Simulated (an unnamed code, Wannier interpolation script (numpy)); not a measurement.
# TaRu: Hall response at cheaper and tighter settings

Cheaper and tighter settings are run for TaRu. Which results move, and what do they cost?

Program: the unnamed code. Level of theory: PBE, plane waves, spinors with spin–orbit coupling; Wannier interpolation. Results are calculated unless marked as measured.

This is a report of a sequence of runs, with most program output left out.

## (1) Starting point

The structure is cubic, space group Pm-3m (No. 221). Conventional cell: a = 3.187 Å, b = 3.187 Å, c = 3.187 Å, α = 90.00°, β = 90.00°, γ = 90.00°. Nearest to Ta lie 8 Ru at 2.76 Å. Nearest to Ru lie 8 Ta at 2.76 Å. Farther neighbours are not listed.

The cell is taken from the Crystallography Open Database. 

## (2) The state with spin–orbit coupling, the unnamed code

Anomalous and spin Hall currents need spin–orbit coupling here, so the states are spinors from the start. The run fixes the density and the energy scale for the windows of the Wannier step. With the coupling on, the direction of the moments lowers the symmetry and decides which components may be finite. A path through the zone is solved too, as a test for the model.

Starting order: parallel moments, majority spin along (0.00, 0.00, 1.00).

Contents of input.yaml:

```yaml
crystal:
  lattice:
    - [3.187, 0.0, 0.0]
    - [0.0, 3.187, 0.0]
    - [0.0, 0.0, 3.187]
  atoms:
    - { symbol: Ta, position: [0.5, 0.5, 0.5] }
    - { symbol: Ru, position: [0.0, 0.0, 0.0], spin: 1.5, spin_axis: [0.0, 0.0, 1.0] }
kpoints:
  mp_grid: { grid: [5, 5, 5] }
  band_path:
    path:
      - [0.0, 0.0, 0.0]
      - [0.0, 0.5, 0.0]
      - [0.5, 0.5, 0.0]
      - [0.0, 0.0, 0.0]
      - [0.5, 0.5, 0.5]
      - [0.0, 0.5, 0.0]
    npoints: 15
scf:
  occupations: { method: fermi_dirac, width: 0.05 }
  n_extra_bands: 25
  max_iter: 120
hamiltonian:
  xc: pbe
  pseudopotentials: { kind: nc_fr }
magnetization:
  noncollinear: true
  spin_orbit: true
basis:
  ecutwfc: 800.0
output:
  write_bands: true
  eigenvalues: true
checkpoint:
  write: ck
```

Command:

```console
> dft run input.yaml --threads 2 --pin off --max-ram 5120MiB --backend cpu --events-out ev --progress --plain --runs-dir out
```

Wall time 43 s (2 threads of Arm Neoverse V2, shared host); peak memory 0.53 GiB; 85 s of CPU time.

This step gave:

- Fermi energy: 21.15 eV
- magnetization: 0.05702 μB

The largest moment falls to 0.036 μB, under the 0.15 μB that was set as the limit, so the next steps treat the state as non-magnetic and average over time reversal.

The cutoff lies under the one recommended for these potentials, to save time; total energies need not be converged at it.

## (3) Wannier functions

The dense sums are done on a tight-binding model made from this coarse mesh. The frozen window covers the Fermi energy, where the model has to be best; the outer window reaches high to give the trial orbitals states to project on.

Trial orbitals: Ta 6s, Ta 6p, Ta 5d, Ru 5s, Ru 5p and Ru 4d (36 spinor functions). The windows are counted from the Fermi energy of the run before: outer to 38.9 eV above it, frozen to 2.0 eV.

input.yaml, the sections that differ from step 2:

```yaml
kpoints:
  mp_grid: { grid: [5, 5, 5] }
checkpoint:
  read: ck
  post_process_only: true
output:
  wannier:
    kmesh: [4, 4, 4]
    projections:
      - { species: Ta, l: s, shell: 6 }
      - { species: Ta, l: p, shell: 6 }
      - { species: Ta, l: d, shell: 5 }
      - { species: Ru, l: s, shell: 5 }
      - { species: Ru, l: p, shell: 5 }
      - { species: Ru, l: d, shell: 4 }
    seedname: w
    disentanglement: { window: [12.15, 60.04], frozen_window: [12.15, 23.15] }
# crystal, scf, hamiltonian, magnetization, basis: as in step 2
```

Wall time 73 s (2 threads); peak memory 0.82 GiB; 2.4 min of CPU time.

The run warns that some states missed the solver's threshold; the test on the path below shows whether that reached the model.

The run wrote the overlaps, projections and energies for the next step.

## (4) Berry-phase sums

The spin Berry curvature peaks sharply where spin–orbit coupling splits states near the Fermi energy, so the sum is repeated on finer meshes, and a temperature smooths the occupation step.

A script picks the subspace from the projections, lowers the spread by a short descent, and takes spin and orbital operators from the orthonormalised projections. Pairs of states closer than 0.02 eV are damped in the spin and orbital sums (the key broadening serves the optics alone). Meshes are rounded to multiples of the Wannier mesh, and the results are averaged over the point group, which imposes its zeros and equalities. The tops of the windows are set anew from the energies on the Wannier mesh. Vectors are given as (σ_yz, σ_zx, σ_xy). The axis is that of the majority spin, which the programs print as a positive magnetization (up less down electrons); the magnetic moment of electrons points against their spin, so papers that count along it give the other sign.

Contents of berry.in:

```
seed = w
model = projections
fermi_energy = 21.15339
temperature = 200
threads = 2
electrons = 13
meshes = 20 20 20  44 44 44  64 64 64
reduce_mesh = true
outer_window = 12.15 57.05
frozen_window = 12.15 23.15
subspace_iterations = 15
spread_steps = 150
start = atomic
broadening = 0.2
bands_file = bands.tsv
path = 0 0 0  0 0.5 0  0.5 0.5 0  0 0 0  0.5 0.5 0.5  0 0.5 0
check_window = 1.5
```

Command:

```console
> python berry.py berry.in
```

Elapsed: 36 s, on 2 threads; peak memory 0.32 GiB; 65 s of CPU time.

Counting electrons on the dense mesh moves the Fermi energy by -59 meV from the typed one; the mesh and smearing of the self-consistent run and the miss of the model all enter. All sums of the script use the moved value.

The model follows the run's bands within 1.5 eV of the Fermi energy to 23 meV r.m.s. and 159 meV at worst, inside the 50 and 400 meV that were set as limits.

On the meshes from coarse to fine the spin Hall component z:xy at 200 K reads 614, 688 and 588 (hbar/e) S/cm. The last step changes it by about 17 %, so the sum is not converged.

T = 200 K, mesh [64, 64, 64]. The spin Hall conductivity, z:xy = x:yz = y:zx by shift of the Fermi energy, zero at the neutral filling:

```tsv
shift of the Fermi energy (eV)	spin Hall conductivity, z:xy = x:yz = y:zx ((hbar/e) S/cm)
-1.50	28.6
-1.40	25.8
-1.35	35.1
-1.25	40.9
-1.20	46.9
-1.10	48.5
-1.00	58.2
-0.95	63.6
-0.85	69.2
-0.75	70
-0.70	76.3
-0.60	88.9
-0.55	89.2
-0.45	109
-0.35	165
-0.30	189
-0.20	374
-0.10	770
-0.05	850
0.00	588
0.05	397
0.10	332
0.20	403
0.30	351
0.35	178
0.45	-264
0.55	-562
0.60	-553
0.70	-354
0.75	-147
0.85	132
0.95	133
1.00	225
1.10	261
1.20	-97.1
1.25	-198
1.35	-310
1.40	-397
1.50	-562
```

## (5) SCF on spinors, the unnamed code

The chain is run anew with the cutoff, the self-consistent mesh, the Wannier mesh and the top of the frozen window raised together, so their effects aren't told apart.

Starting order: parallel moments, majority spin along (0.00, 0.00, 1.00).

input.yaml, the sections that differ from step 3:

```yaml
kpoints:
  mp_grid: { grid: [8, 8, 8] }
  band_path:
    path:
      - [0.0, 0.0, 0.0]
      - [0.0, 0.5, 0.0]
      - [0.5, 0.5, 0.0]
      - [0.0, 0.0, 0.0]
      - [0.5, 0.5, 0.5]
      - [0.0, 0.5, 0.0]
    npoints: 15
basis:
  ecutwfc: 1140.0
output:
  write_bands: true
  eigenvalues: true
checkpoint:
  write: ck
# crystal, scf, hamiltonian, magnetization: as in step 3
```

Command:

```console
> dft run input.yaml --threads 2 --pin off --max-ram 5120MiB --backend cpu --events-out ev --progress --plain --runs-dir out
```

Run time: 2.2 min. Hardware: 2 threads; peak memory 0.92 GiB.

Numbers from this step:

```
Fermi energy  : 21.08 eV
magnetization : 0.2555 μB
```

The largest moment ends at 0.20 μB, far under the largest typed one.

Against the run before, the free energy moves by -120 meV an atom.

## (6) Overlaps and projections

The Wannier step is made anew for this run.

Trial orbitals: Ta 6s, Ta 6p, Ta 5d, Ru 5s, Ru 5p and Ru 4d (36 spinor functions). The windows are counted from the Fermi energy of the run before: outer to 38.9 eV above it, frozen to 4.0 eV.

input.yaml, the sections that differ from step 5:

```yaml
kpoints:
  mp_grid: { grid: [8, 8, 8] }
checkpoint:
  read: ck
  post_process_only: true
output:
  wannier:
    kmesh: [5, 5, 5]
    projections:
      - { species: Ta, l: s, shell: 6 }
      - { species: Ta, l: p, shell: 6 }
      - { species: Ta, l: d, shell: 5 }
      - { species: Ru, l: s, shell: 5 }
      - { species: Ru, l: p, shell: 5 }
      - { species: Ru, l: d, shell: 4 }
    seedname: w
    disentanglement:
      window: [12.14, 59.97]
      frozen_window: [12.14, 25.08]
      conv_tol: 1.0e-07
      mix: 1.0
    minimise: true
    conv_tol: 1.0e-05
    max_iter: 1500
    write_tb: true
    ahc: { kmesh: [15, 15, 15], sigma_tolerance_s_per_cm: 50.0 }
# crystal, scf, hamiltonian, magnetization, basis: as in step 5
```

The job ended after 3.9 min (2 threads; peak memory 2 GiB).

Numbers from this step:

* gauge-invariant spread: 33.42 Å²
* total spread: 40.21 Å²
* line searches of the spread: 37
* subspace iterations: 57
* mean miss of frozen states between mesh points: 0.002631 eV

The run warns that some states missed the solver's threshold; the test on the path below shows whether that reached the model.

## (7) Berry-phase sums

The script again builds its own model from the overlaps and sums it.

Contents of berry.in:

```
seed = w
model = projections
fermi_energy = 21.08354
temperature = 200
threads = 2
electrons = 13
moments = 0.000 -0.000 0.019  0.000 -0.000 0.197
meshes = 15 15 15  35 35 35  50 50 50
reduce_mesh = true
outer_window = 12.14 59.51
frozen_window = 12.14 25.08
subspace_iterations = 15
spread_steps = 150
start = atomic
l_leaves_out = 2 5  # p shells of the metals
broadening = 0.2
plane = -0.5 -0.0 -0.5  1 0 0  0 0 1
plane_points = 61
node_window = 0.2
node_mesh = 14
tight_binding_limit = true
bands_file = bands.tsv
path = 0 0 0  0 0.5 0  0.5 0.5 0  0 0 0  0.5 0.5 0.5  0 0.5 0
check_window = 1.5
```

Command:

```console
> python berry.py berry.in
```

It took 72 s on 2 threads; peak memory 0.58 GiB; 1.8 min of CPU time.

The model follows the run's bands within 1.5 eV of the Fermi energy to 28 meV r.m.s. and 184 meV at worst, inside the 50 and 400 meV that were set as limits.

On the meshes from coarse to fine the Hall conductivity along the spin axis at 200 K reads -10, -425 and -276 S/cm. The last step changes it by about 54 %, so the sum is not converged.

On the meshes from coarse to fine the spin Hall component z:xy at 200 K reads 467, 530 and 636 (hbar/e) S/cm. The last step changes it by about 17 %, so the sum is not converged.

## (8) Trends

```tsv
run	spin Hall conductivity ((hbar/e) S/cm)	miss along the path near the Fermi energy, r.m.s. (eV)	core-minutes
800 eV, SCF 5×5×5, Wannier 4×4×4	588	0.0233	5.1
1140 eV, SCF 8×8×8, Wannier 5×5×5	636	0.0278	15
```

The runs together, line z:xy. Table of spin Hall conductivity, z:xy by shift of the Fermi energy, zero at the neutral filling; values in (hbar/e) S/cm:

```tsv
shift of the Fermi energy (eV)	800 eV, SCF 5×5×5, Wannier 4×4×4	1140 eV, SCF 8×8×8, Wannier 5×5×5
-1.50	28.6	71.8
-1.40	25.8	64
-1.30	34.8	60.7
-1.20	46.9	60.6
-1.10	48.5	64.7
-1.00	58.2	69.5
-0.90	59.7	68.1
-0.80	75.4	76.9
-0.65	82.7	85.3
-0.55	89.2	96.7
-0.45	109	148
-0.35	165	173
-0.25	271	315
-0.15	529	576
-0.05	850	626
0.00	588	636
0.05	397	660
0.15	351	578
0.25	427	338
0.35	178	133
0.45	-264	-270
0.55	-562	-573
0.65	-468	-540
0.80	49.1	148
0.90	144	432
1.00	225	400
1.10	261	140
1.20	-97.1	-56.8
1.30	-268	-420
1.40	-397	-521
1.50	-562	-668
```

## (9) What came out

| Quantity | Value |
| --- | --- |
| spin Hall conductivity z:xy, 800 eV, SCF 5×5×5, Wannier 4×4×4 | 588 (hbar/e) S/cm, in doubt |
| spin Hall conductivity z:xy, 1140 eV, SCF 8×8×8, Wannier 5×5×5 | 636 (hbar/e) S/cm, in doubt |

From the first to the last of the runs compared the spin Hall conductivity goes from 588 to 636 (hbar/e) S/cm, at 2.9 times the cost; the last two runs differ by about 48, less than the last mesh step of their own sums (107), so at the Fermi energy no effect of these settings is shown. In doubt for 800 eV, SCF 5×5×5, Wannier 4×4×4: the spin Hall value (not converged in the mesh). In doubt for 1140 eV, SCF 8×8×8, Wannier 5×5×5: the Hall value (not converged in the mesh) and the spin Hall value (not converged in the mesh). 1 further run of the series didn't reach a zone sum or differed in other settings, and is left out. The key l_leaves_out is set in some of the runs alone, so the orbital Hall values in their logs rest on different operators. Some of the Wannier steps also ran the program's own minimisation, which adds to their cost and isn't used in the sums. Even the last cutoff lies under the one recommended for the potentials. The runs did not all end in the same magnetic state: non-magnetic (800 eV, SCF 5×5×5, Wannier 4×4×4) and weakly magnetic (1140 eV, SCF 8×8×8, Wannier 5×5×5). Only the intrinsic part is computed; wherever there are carriers, scattering adds side-jump and skew parts of either sign.

[Logs and program files are shortened in this print: banners, set-up blocks, solver, clock and traceback lines can be left out without a mark of their own.]

[Logs are printed without paths, hosts, clocks, repeated set-up lines and the standing remarks that a program may print on its own settings, such as how far it seeks lower states.]

[Hosts, paths, dates, database ids (printed as entryN), source tags and the programs' standing remarks are cut or masked in the printed files.]

[Where a cell is said to come from a database of computed structures, the database is the Materials Project.]

[Lattice constants of own cells that a recipe calls measured were typed without a cited source.]
